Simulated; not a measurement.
**The hydrogen on a lattice site H_F in KF (Fm-3m) at charge +1**

Aim: the structure, spin and electronic states of H_F in KF (Fm-3m) with charge +1. The model is a cell of 54 host atoms with 1 F taken out and 1 H put in.

Calculated with an electronic-structure code; plane-wave PAW DFT, PBEsol and HSE06; relaxation and single points of a defect supercell at fixed charge in a uniform background.

### 1. The structure

The cell holds 54 atoms: 27 K, 26 F and 1 H. Cell: a = 11.262 Å, b = 11.262 Å, c = 11.262 Å, α = 60.0°, β = 60.0°, γ = 60.0°. It derives from KF (space group Fm-3m). Nearest the centre at fractional (0.500, 0.500, 0.500): H28 at 0.00 Å, K29 at 2.65 Å, K35 at 2.65 Å, K51 at 2.65 Å, K47 at 2.65 Å, K45 at 2.65 Å, K33 at 2.65 Å, F12 at 3.75 Å. The cell carries charge +1.

Structure file:

```xyz
54
Lattice="0.0000 7.9632 7.9632 7.9632 0.0000 7.9632 7.9632 7.9632 0.0000" Properties=species:S:1:pos:R:3 pbc="T T T"
K     0.0000    0.0000    0.0000
F     2.6544    2.6544    2.6544
K     2.6544    2.6544    0.0000
F     5.3088    5.3088    2.6544
K     5.3088    5.3088    0.0000
F     7.9632    7.9632    2.6544
K     2.6544    0.0000    2.6544
F     5.3088    2.6544    5.3088
K     5.3088    2.6544    2.6544
F     7.9632    5.3088    5.3088
K     7.9632    5.3088    2.6544
F    10.6177    7.9632    5.3088
K     5.3088    0.0000    5.3088
F     7.9632    2.6544    7.9632
K     7.9632    2.6544    5.3088
F    10.6177    5.3088    7.9632
K    10.6177    5.3088    5.3088
F    13.2721    7.9632    7.9632
K     0.0000    2.6544    2.6544
F     2.6544    5.3088    5.3088
K     2.6544    5.3088    2.6544
F     5.3088    7.9632    5.3088
K     5.3088    7.9632    2.6544
F     7.9632   10.6177    5.3088
K     2.6544    2.6544    5.3088
F     5.3088    5.3088    7.9632
K     5.3088    5.3088    5.3088
H     7.9632    7.9632    7.9632
K     7.9632    7.9632    5.3088
F    10.6177   10.6177    7.9632
K     5.3088    2.6544    7.9632
F     7.9632    5.3088   10.6177
K     7.9632    5.3088    7.9632
F    10.6177    7.9632   10.6177
K    10.6177    7.9632    7.9632
F    13.2721   10.6177   10.6177
K     0.0000    5.3088    5.3088
F     2.6544    7.9632    7.9632
K     2.6544    7.9632    5.3088
F     5.3088   10.6177    7.9632
K     5.3088   10.6177    5.3088
F     7.9632   13.2721    7.9632
K     2.6544    5.3088    7.9632
F     5.3088    7.9632   10.6177
K     5.3088    7.9632    7.9632
F     7.9632   10.6177   10.6177
K     7.9632   10.6177    7.9632
F    10.6177   13.2721   10.6177
K     5.3088    5.3088   10.6177
F     7.9632    7.9632   13.2721
K     7.9632    7.9632   10.6177
F    10.6177   10.6177   13.2721
K    10.6177   10.6177   10.6177
F    13.2721   13.2721   13.2721
```

Known beforehand: the electronic dielectric constant, 2.02, and the static one, 6.21, from a response run on this crystal (DFPT, PBEsol) at that run's own cell.

The cell's shortest repeat is 11.3 Å.

Spin is on, and the cell's moment is fixed at 1 μB.

### 2. Relaxation, PBEsol

Random displacements of about 0.05 Å break the site symmetry at the start, so that the relaxation can reach a distorted minimum if there is one. Forces are taken at one point at (¼, ¼, ¼). The cell holds 1 electron fewer than the neutral one, with a uniform background that keeps it neutral on the whole. The electron count is odd, so at least one spin is unpaired; this run locks the moment at 1 μB.

Input file qp1_M1.relax/input.yaml:

```yaml
crystal:
  lattice:
    - [0.0, 2.6544134, 2.6544134]
    - [2.6544134, 0.0, 2.6544134]
    - [2.6544134, 2.6544134, 0.0]
  atoms:
    - { symbol: K, position: [0.0, 0.0, 0.0] }
    - { symbol: F, position: [0.5, 0.5, 0.5] }
  supercell: [3, 3, 3]
  defects: [{ substitution: { at: 27, symbol: H } }]
total_charge: 1
basis:
  ecutwfc: 420
  xc_grid: 2
hamiltonian:
  xc: pbesol
  pseudopotentials: { kind: paw, paw: { folder: soft_1 }, xc_functional: pbe }
kpoints:
  mp_grid: { grid: [1, 1, 1], shift: [0.25, 0.25, 0.25] }
magnetization:
  spin_polarized: true
  initial_magnetization: 1
  spin_locking: { lock_magnetization: hard }
scf:
  occupations: { method: fixed }
  max_iter: 80
output:
  forces: true
  charged_corrections:
    epsilon: 2.02
    static_epsilon: 6.21
    defect_position: [0.5, 0.5, 0.5]
relax:
  f_tol: 0.02
  max_steps: 60
  random_displacement: { amplitude: 0.05, seed: 1192 }
checkpoint:
  write: "../qp1_M1.relax.run"
  compress: false
  write_wavefunctions: true
  write_every: 100000
```

Run with:

```bash
$ dft run input.yaml --threads 8 --pin off --max-ram 18841MiB --backend cpu --events-out ev --progress --plain --runs-dir out
```

Numbers of over 12 decimals in the logs are rounded to 6 here.

Output:

```text
[... repeated set-up lines and file paths are left out, and long positions are rounded to six places ...]
Engine: dft, aarch64-unknown-linux-gnu
Pseudopotentials: kind: paw
Pseudopotential: K, paw, valence charge 9, recommended cutoff 420 eV (normal), soft_1/K.paw
Pseudopotential: F, paw, valence charge 7, recommended cutoff 420 eV (normal), soft_1/F.paw
Pseudopotential: H, paw, valence charge 1, recommended cutoff 420 eV (normal), soft_1/H.paw
Functional definition: PBEsol
  exchange = pbesol_x
  correlation = pbesol_c
Crystal: 54 atoms, lattice volume = 1009.949 Å³
Basis set: ecut = 420 eV, 19795 PW (Γ), exchange–correlation on 160×160×160 points (8 copies of the dense FFT grid, shifted against one another)
Bands: 267, of which v1, the nominal top of the filled ones, is band 213 counted from 1 (212 counted from 0)
Symmetry: 1 space group operations
k-points: 1
Non-local potential: K, projectors of the file, l = 0: 3, l = 1: 2, l = 2: 2
Non-local potential: F, projectors of the file, l = 0: 2, l = 1: 2, l = 2: 1
Non-local potential: H, projectors of the file, l = 0: 2, l = 1: 1
PAW form: soft (Blöchl's): semilocal exchange-correlation on the pseudo side does not see the compensation charge
PAW frozen core: K, regenerated for the run's functional, and the local potential with it (the file was generated under x = pbe(κ = 0.804, μ = 0.219515), c = pbe(β = 0.066725))
PAW frozen core: F, regenerated for the run's functional, and the local potential with it (the file was generated under x = pbe(κ = 0.804, μ = 0.219515), c = pbe(β = 0.066725))
PAW one-centre angular grid: K, 110 points (default); XC on 64 Gauss nodes
PAW one-centre angular grid: F, 110 points (default); XC on 64 Gauss nodes
PAW one-centre angular grid: H, 110 points (default); XC on 64 Gauss nodes
Initial density: superposition of atomic densities (chi_scale 0.1, normalization cell, long waves kept (reshape's long-wave potential 0.44 eV rms))
Starting moments: Σ|m| = 1 μB on 54 of 54 sites
Initial wavefunctions: pseudopotential atomic-orbital guess
Functional: x = pbesol(κ = 0.804, μ = 0.123457), c = pbesol(β = 0.046)
SCF iter   1: F=—  HF=-61926.990883 eV  |F-HF|=—  |Δ(HF+E_count)|=         —  Δρ=1.09e-1 (↑1.06e-1 ↓1.09e-1)  dr2=4.24e2  dr2_m=2.10e-1  M=1.000 μB ∫|m|=1.074 μB  β_m=0.30  ethr=3.10e-3  ⟨swp⟩=5.0  Hψ=1536  notcnv=0  defer=102
preconditioner: auto → Resta (q_TF=auto, 2.362 Å⁻¹)  ε∞=3.2  [insulator: Δε(μ)=0.038 eV  Ē_g=15.049 eV  n_scr=228 (ndim 8)  ℏωp=22.5 eV  f_vac=0.000  ε∞_Penn≈3.2]
spin=Collinear: Resta preconditioning applied to the charge; magnetization (m = ρ↑ − ρ↓) channel mixes plain (no charge-response kernel on spin).
SCF iter   2: F=—  HF=-61838.519147 eV  |F-HF|=—  |Δ(HF+E_count)|=    8.85e1  Δρ=2.43e-2 (↑1.99e-2 ↓2.43e-2)  dr2=2.80e1  dr2_m=3.25e-1  M=1.000 μB ∫|m|=1.080 μB  β_m=0.32  ethr=3.10e-3  ⟨swp⟩=4.0  Hψ=1175  notcnv=0  defer=100
SCF iter   3: F=—  HF=-61832.789879 eV  |F-HF|=—  |Δ(HF+E_count)|=    5.73e0  Δρ=1.75e-2 (↑1.32e-2 ↓1.75e-2)  dr2=1.18e1  dr2_m=2.24e-1  M=1.000 μB ∫|m|=1.096 μB  β_m=0.46  ethr=3.10e-3  ⟨swp⟩=2.5  Hψ=974  notcnv=0  defer=101
SCF iter   4: F=—  HF=-61831.538272 eV  |F-HF|=—  |Δ(HF+E_count)|=    1.25e0  Δρ=1.58e-2 (↑8.17e-3 ↓1.58e-2)  dr2=5.48e0  dr2_m=4.01e-1  M=1.000 μB ∫|m|=1.151 μB  β_m=0.48  ethr=2.77e-3  ⟨swp⟩=2.0  Hψ=898  notcnv=0  defer=102
SCF iter   5: F=—  HF=-61831.000792 eV  |F-HF|=—  |Δ(HF+E_count)|=   5.37e-1  Δρ=9.20e-3 (↑4.44e-3 ↓9.20e-3)  dr2=1.70e0  dr2_m=1.78e-1  M=1.000 μB ∫|m|=1.110 μB  β_m=0.69  ethr=1.29e-3  ⟨swp⟩=2.5  Hψ=880  notcnv=0  defer=103
SCF iter   6: F=—  HF=-61831.124990 eV  |F-HF|=—  |Δ(HF+E_count)|=   1.24e-1  Δρ=4.48e-3 (↑2.46e-3 ↓4.48e-3)  dr2=4.13e-1  dr2_m=2.95e-2  M=1.000 μB ∫|m|=1.073 μB  β_m=0.65  ethr=4.01e-4  ⟨swp⟩=2.5  Hψ=910  notcnv=0  defer=103
SCF iter   7: F=—  HF=-61831.109981 eV  |F-HF|=—  |Δ(HF+E_count)|=   1.50e-2  Δρ=1.94e-3 (↑1.13e-3 ↓1.94e-3)  dr2=1.00e-1  dr2_m=9.02e-3  M=1.000 μB ∫|m|=1.056 μB  β_m=0.70  ethr=9.71e-5  ⟨swp⟩=3.0  Hψ=849  notcnv=0  defer=105
SCF iter   8: F=—  HF=-61831.119496 eV  |F-HF|=—  |Δ(HF+E_count)|=   9.51e-3  Δρ=7.72e-4 (↑4.08e-4 ↓7.72e-4)  dr2=1.40e-2  dr2_m=8.22e-4  M=1.000 μB ∫|m|=1.041 μB  β_m=0.73  ethr=2.36e-5  ⟨swp⟩=3.5  Hψ=786  notcnv=0  defer=105
SCF iter   9: F=—  HF=-61831.120046 eV  |F-HF|=—  |Δ(HF+E_count)|=   5.50e-4  Δρ=6.45e-4 (↑2.91e-4 ↓6.45e-4)  dr2=6.40e-3  dr2_m=5.69e-4  M=1.000 μB ∫|m|=1.039 μB  β_m=0.62  ethr=3.30e-6  ⟨swp⟩=2.0  Hψ=928  notcnv=0  defer=105
SCF iter  10: F=—  HF=-61831.120719 eV  |F-HF|=—  |Δ(HF+E_count)|=   6.73e-4  Δρ=2.48e-4 (↑1.08e-4 ↓2.48e-4)  dr2=1.13e-3  dr2_m=1.41e-4  M=1.000 μB ∫|m|=1.037 μB  β_m=0.72  ethr=1.50e-6  ⟨swp⟩=2.0  Hψ=787  notcnv=0  defer=105
SCF iter  11: F=—  HF=-61831.120753 eV  |F-HF|=—  |Δ(HF+E_count)|=   3.42e-5  Δρ=1.58e-4 (↑1.05e-4 ↓1.58e-4)  dr2=4.52e-4  dr2_m=2.13e-5  M=1.000 μB ∫|m|=1.037 μB  β_m=0.64  ethr=2.66e-7  ⟨swp⟩=2.5  Hψ=803  notcnv=0  defer=105
SCF iter  12: F=—  HF=-61831.120700 eV  |F-HF|=—  |Δ(HF+E_count)|=   5.33e-5  Δρ=8.06e-5 (↑4.19e-5 ↓8.06e-5)  dr2=1.25e-4  dr2_m=8.24e-6  M=1.000 μB ∫|m|=1.037 μB  β_m=0.62  ethr=1.06e-7  ⟨swp⟩=2.5  Hψ=799  notcnv=0  defer=105
SCF iter  13: F=—  HF=-61831.120689 eV  |F-HF|=—  |Δ(HF+E_count)|=   1.03e-5  Δρ=3.17e-5 (↑1.86e-5 ↓3.17e-5)  dr2=2.91e-5  dr2_m=2.44e-6  M=1.000 μB ∫|m|=1.037 μB  β_m=0.66  ethr=2.94e-8  ⟨swp⟩=2.0  Hψ=786  notcnv=0  defer=105
SCF iter  14: F=-61831.120691 eV  HF=-61831.120693 eV  |F-HF|=2.67e-6  |Δ(HF+E_count)|=   4.05e-6  Δρ=1.28e-5 (↑9.98e-6 ↓1.28e-5)  dr2=4.95e-6  dr2_m=6.56e-8  M=1.000 μB ∫|m|=1.037 μB  ethr=2.35e-9  ⟨swp⟩=3.0  Hψ=1319  notcnv=0
SCF 1 converged in 14 iterations: F = -61831.120691 eV  dr2 = 4.95e-6
  greatest PAW one-centre occupation: 0.987 electrons in one spin orbital (limit 2), on the K atom at site 34 (counted from 0), in its partial waves of l = 0
relax step   1: F+E_penalty+E_count = -61831.12069065 eV  Δ(F+E_penalty+E_count) = +0.000e0 eV  max|allowed force component| = 8.200e-1 eV/Å  Δτ_max = 0.0000 Å  (14 SCF iters, dr2 threshold 1.00e-5 eV, accepted)
[... the SCF cycles and remarks between the steps are left out from here to the last step ...]
relax step   2: F+E_penalty+E_count = -61831.92340512 eV  Δ(F+E_penalty+E_count) = -8.027e-1 eV  max|allowed force component| = 1.425e-1 eV/Å  Δτ_max = 0.1949 Å  (8 SCF iters, dr2 threshold 4.20e-5 eV, accepted)
relax step   3: F+E_penalty+E_count = -61831.97800209 eV  Δ(F+E_penalty+E_count) = -5.460e-2 eV  max|allowed force component| = 4.945e-2 eV/Å  Δτ_max = 0.0606 Å  (7 SCF iters, dr2 threshold 1.27e-6 eV, accepted)
SCF iter   1: F=—  HF=-61831.982807 eV  |F-HF|=—  |Δ(HF+E_count)|=         —  Δρ=1.05e-3 (↑1.05e-3 ↓1.02e-3)  dr2=2.83e-2  dr2_m=8.18e-4  M=1.000 μB ∫|m|=1.023 μB  β_m=0.30  ethr=1.02e-4  ⟨swp⟩=4.5  Hψ=1073  notcnv=0  defer=105
SCF iter   2: F=—  HF=-61831.979797 eV  |F-HF|=—  |Δ(HF+E_count)|=   3.01e-3  Δρ=6.92e-4 (↑6.92e-4 ↓6.64e-4)  dr2=1.15e-2  dr2_m=4.30e-4  M=1.000 μB ∫|m|=1.022 μB  β_m=0.56  ethr=6.65e-6  ⟨swp⟩=2.5  Hψ=811  notcnv=0  defer=105
SCF iter   3: F=—  HF=-61831.983019 eV  |F-HF|=—  |Δ(HF+E_count)|=   3.22e-3  Δρ=1.13e-4 (↑1.13e-4 ↓1.08e-4)  dr2=1.98e-4  dr2_m=1.59e-5  M=1.000 μB ∫|m|=1.022 μB  β_m=0.71  ethr=2.70e-6  ⟨swp⟩=3.0  Hψ=774  notcnv=0  defer=105
SCF iter   4: F=—  HF=-61831.983725 eV  |F-HF|=—  |Δ(HF+E_count)|=   7.06e-4  Δρ=4.89e-5 (↑4.89e-5 ↓4.86e-5)  dr2=6.59e-5  dr2_m=1.13e-6  M=1.000 μB ∫|m|=1.022 μB  β_m=0.65  ethr=4.67e-8  ⟨swp⟩=2.5  Hψ=939  notcnv=0  defer=103
SCF iter   5: F=—  HF=-61831.985197 eV  |F-HF|=—  |Δ(HF+E_count)|=   1.47e-3  Δρ=1.62e-5 (↑1.33e-5 ↓1.62e-5)  dr2=1.31e-5  dr2_m=6.00e-7  M=1.000 μB ∫|m|=1.022 μB  β_m=0.82  ethr=1.55e-8  ⟨swp⟩=2.0  Hψ=857  notcnv=0  defer=103
SCF iter   6: F=—  HF=-61831.985217 eV  |F-HF|=—  |Δ(HF+E_count)|=   2.00e-5  Δρ=6.17e-6 (↑6.17e-6 ↓5.57e-6)  dr2=1.83e-6  dr2_m=1.30e-7  M=1.000 μB ∫|m|=1.022 μB  β_m=0.91  ethr=3.08e-9  ⟨swp⟩=3.0  Hψ=810  notcnv=0  defer=103
SCF iter   7: F=—  HF=-61831.985221 eV  |F-HF|=—  |Δ(HF+E_count)|=   3.52e-6  Δρ=2.64e-6 (↑2.64e-6 ↓2.18e-6)  dr2=2.01e-7  dr2_m=7.39e-9  M=1.000 μB ∫|m|=1.022 μB  β_m=0.94  ethr=4.30e-10  ⟨swp⟩=3.0  Hψ=850  notcnv=0  defer=103
SCF iter   8: F=—  HF=-61831.985221 eV  |F-HF|=—  |Δ(HF+E_count)|=   1.44e-7  Δρ=2.08e-6 (↑2.07e-6 ↓2.08e-6)  dr2=1.06e-7  dr2_m=1.39e-10  M=1.000 μB ∫|m|=1.022 μB  β_m=0.80  ethr=2.35e-11  ⟨swp⟩=4.0  Hψ=1394  notcnv=0
SCF iter   9: F=-61831.985221 eV  HF=-61831.985221 eV  |F-HF|=5.80e-9  |Δ(HF+E_count)|=   1.61e-8  Δρ=6.15e-7 (↑6.04e-7 ↓6.15e-7)  dr2=9.95e-9  dr2_m=7.47e-11  M=1.000 μB ∫|m|=1.022 μB  ethr=2.35e-11  ⟨swp⟩=3.0  Hψ=1330  notcnv=0
SCF 4 converged in 9 iterations: F = -61831.985221 eV  dr2 = 9.95e-9
relax step   4: F+E_penalty+E_count = -61831.98522107 eV  Δ(F+E_penalty+E_count) = -7.219e-3 eV  max|allowed force component| = 3.182e-3 eV/Å  Δτ_max = 0.0198 Å  (9 SCF iters, accepted)
NSCF: frozen V_eff on 1 k-points
the search or the solves at the SCF's close seem to have found levels that the self-consistency loop had missed (the run counts 2). By its estimate they hold under 1e-12 electrons; where the run keeps them, the occupations were computed again with them
SCF converged after 9 iterations
Stability checked in part: among states of this total moment the steps that led to this state did not find it unstable. No probe was made; neither looks for a lower state of another moment (fixed_total_moment; see scf.lower_state_search)
Magnetization: 1.0000 μB (213.0000 up, 212.0000 down)
Absolute magnetization: 1.0222 μB (∫|ρ↑−ρ↓|, with the PAW one-centre terms)
Spin contamination: 0.0008 ħ² per cell (⟨S²⟩ above its minimum at these occupations)
Per-site moments (μB) at R_I (Å): [(0.000138374, 1.081410), (-5.8069961196242784e-8, 1.091864), (1.4687404555886383e-5, 1.092006), [... 51 left out ...]
Free energy (F): -61831.985221 eV
Harris-Foulkes:  -61831.985221 eV  (|F-HF|=5.80e-9)
Internal energy: -61831.985221 eV  (E = F + TS)
E sigma→0 (E₀):  -61831.985221 eV
Fermi energy:    1.509103 (↑ 1.508495, ↓ 1.509103) eV
--- Per-component energies (eV) ---
  E_band       = -3296.081658
  E_kinetic    = 12042.441445
  E_local      = -29842.955748  (includes V_loc(G=0)·N_el)
  E_nonlocal   = 2636.340408
  E_hartree    = 10786.768179
  E_xc         = -5616.037855
  E_vxc        = -7020.734813  (∫ρ·V_xc dr)
  E_paw        = -25717.549537  (= ΣΔE_a)
  E_vpaw       = -2684.725649  (= ΣTr[D̂ρ^β])
  E_aug_tail   = 0.017243  (compensation charges beyond the density's cutoff)
  E_ewald      = -26125.025768
  E_core_change = 4.016412  (= ΣΔE_core)
  E_smearing   = -0.000000  (= −TS)
  E_closure    = 0.000000  (closes the sum)
  E_deformation_potential = 12.996011  (in the stress; not in F)
  Σ components = -61831.985221   (vs F -61831.985221, Δ=0.00e0)
--- Forces (eV/Å), atoms counted from 1 ---
  atom   1  K      0.00002079    -0.00055308     0.00042140
  atom   2  F      0.00056812     0.00072920     0.00080826
  [... 9 atoms left out ...]
  atom  12  F     -0.00067195    -0.00082701    -0.00032638
  [... 15 atoms left out ...]
  atom  28  H     -0.00318260     0.00068769     0.00028546
  atom  29  K      0.00002708    -0.00026969     0.00051208
  atom  30  F      0.00080520     0.00133156    -0.00007595
  [... 1 atom left out ...]
  atom  32  F     -0.00077075    -0.00101594    -0.00027008
  atom  33  K     -0.00039578    -0.00098880     0.00007079
  [... 1 atom left out ...]
  atom  35  K      0.00143790     0.00143118    -0.00070051
  [... 9 atoms left out ...]
  atom  45  K      0.00073687     0.00116171     0.00121194
  [... 1 atom left out ...]
  atom  47  K      0.00055008     0.00108525     0.00041219
  [... 3 atoms left out ...]
  atom  51  K      0.00000998    -0.00056136     0.00029455
  [... 3 atoms left out ...]
  max |Σ_I F_I| component: 3.06e-5 eV/Å
--- Charged-cell corrections in eV (Makov–Payne, q = +1.000 e, ε = 6.210) ---
  F (periodic)     = -61831.985221  (uncorrected; the corrections below are reported, never added to it)
  E_corr1          = +0.333762  (monopole, q²α_M/2εL)
  F Makov-Payne    = -61831.651459  (F + E_corr1; no measured alignment; for a localised charge, not one spread in a band: unchecked)
  no potential alignment in this run, which stands beside a crystal: run the host's input off dft write-host-input, and read the two finished runs by dft place-levels (neither reads a slab, a wire or a sheet, whose cell leaves a vacuum)
--- Band table (eV) ---
  k-point 0 ↑: bands = ["-24.5710", "-24.5521", "-24.5501", "-24.5499", [... 259 left out ...] "11.9409", "11.9411", "11.9460", "12.0945"]
  k-point 0 ↓: bands = ["-24.5659", "-24.5471", "-24.5451", "-24.5449", [... 259 left out ...] "11.9626", "11.9628", "12.0716", "12.1182"]
--- Relaxed structure (4 steps of the walk, 4 accepted, 0 SCFs on fresh bases) ---
  F+E_penalty+E_count = -61831.98522107 eV   max|allowed force component| = 3.182e-3 eV/Å
  atoms:
    - { symbol: K, position: [0.000228, 0.000406, -0.000238] }
    - { symbol: F, position: [0.166512, 0.166631, 0.165887] }
    [... 9 atoms left out ...]
    - { symbol: F, position: [0.173119, 0.500506, 0.826857] }
    [... 15 atoms left out ...]
    - { symbol: H, position: [0.499240, 0.501198, 0.500377] }
    - { symbol: K, position: [0.320702, 0.321034, 0.679281] }
    - { symbol: F, position: [0.500270, 0.500504, 0.826599] }
    [... 1 atom left out ...]
    - { symbol: F, position: [0.500301, 0.827529, 0.172683] }
    - { symbol: K, position: [0.320828, 0.679940, 0.320285] }
    [... 1 atom left out ...]
    - { symbol: K, position: [0.320703, 0.680022, 0.679092] }
    [... 9 atoms left out ...]
    - { symbol: K, position: [0.679506, 0.321081, 0.320355] }
    [... 1 atom left out ...]
    - { symbol: K, position: [0.679667, 0.321040, 0.679024] }
    [... 3 atoms left out ...]
    - { symbol: K, position: [0.679718, 0.679772, 0.320356] }
    [... 3 atoms left out ...]
```

Wall time 48 s (8 threads of Arm Neoverse V2, shared host); peak memory 3 GiB.

Step by step:

| step | energy less that of the first step (eV) | largest force component (eV/Å) |
| --- | --- | --- |
| 1 | 0.0000 | 0.8200 |
| 2 | -0.8027 | 0.1425 |
| 3 | -0.8573 | 0.0495 |
| 4 | -0.8645 | 0.0032 |

The atoms that moved most (Å, from the sites as typed, ahead of the random displacement, the mean shift of all atoms taken out):

| atom | dx | dy | dz | length |
| --- | --- | --- | --- | --- |
| K29 | 0.001 | 0.000 | -0.204 | 0.204 |
| K35 | 0.204 | -0.001 | 0.000 | 0.204 |
| K33 | 0.000 | -0.203 | 0.001 | 0.203 |
| K51 | -0.001 | 0.001 | 0.203 | 0.203 |
| K45 | -0.202 | -0.001 | -0.001 | 0.202 |
| K47 | -0.001 | 0.202 | 0.000 | 0.202 |
| F30 | -0.051 | -0.051 | 0.001 | 0.072 |
| F22 | 0.051 | 0.000 | 0.049 | 0.071 |

The largest force component ends at 0.0032 eV/Å, within the tolerance of 0.02 eV/Å. The energy fell by 0.86 eV, counted from the randomly displaced start.

Neighbours of H28 at the end:

| atom | distance (Å) |
| --- | --- |
| K35 | 2.847 |
| K33 | 2.855 |
| K29 | 2.856 |
| K51 | 2.859 |
| K47 | 2.859 |
| K45 | 2.868 |
| F16 | 3.674 |
| F12 | 3.675 |
| F30 | 3.676 |
| F34 | 3.677 |
| F10 | 3.679 |
| F32 | 3.683 |
| F24 | 3.683 |
| F46 | 3.688 |
| F22 | 3.689 |
| F26 | 3.690 |

(Continued in part 2 of 3.)

[Logs are printed without paths, hosts, clocks, repeated set-up lines and the standing remarks that a program may print on its own settings, such as how far it seeks lower states.]

[Hosts, paths, dates, database ids (printed as entryN), source tags and the programs' standing remarks are cut or masked in the printed files.]

[A defect's name tells the site on which it was built; relaxed atoms can leave that site.]

[For some hosts the program warned that the k-mesh of the response run may be too coarse for force constants and the static dielectric constant; such warnings are not shown here.]
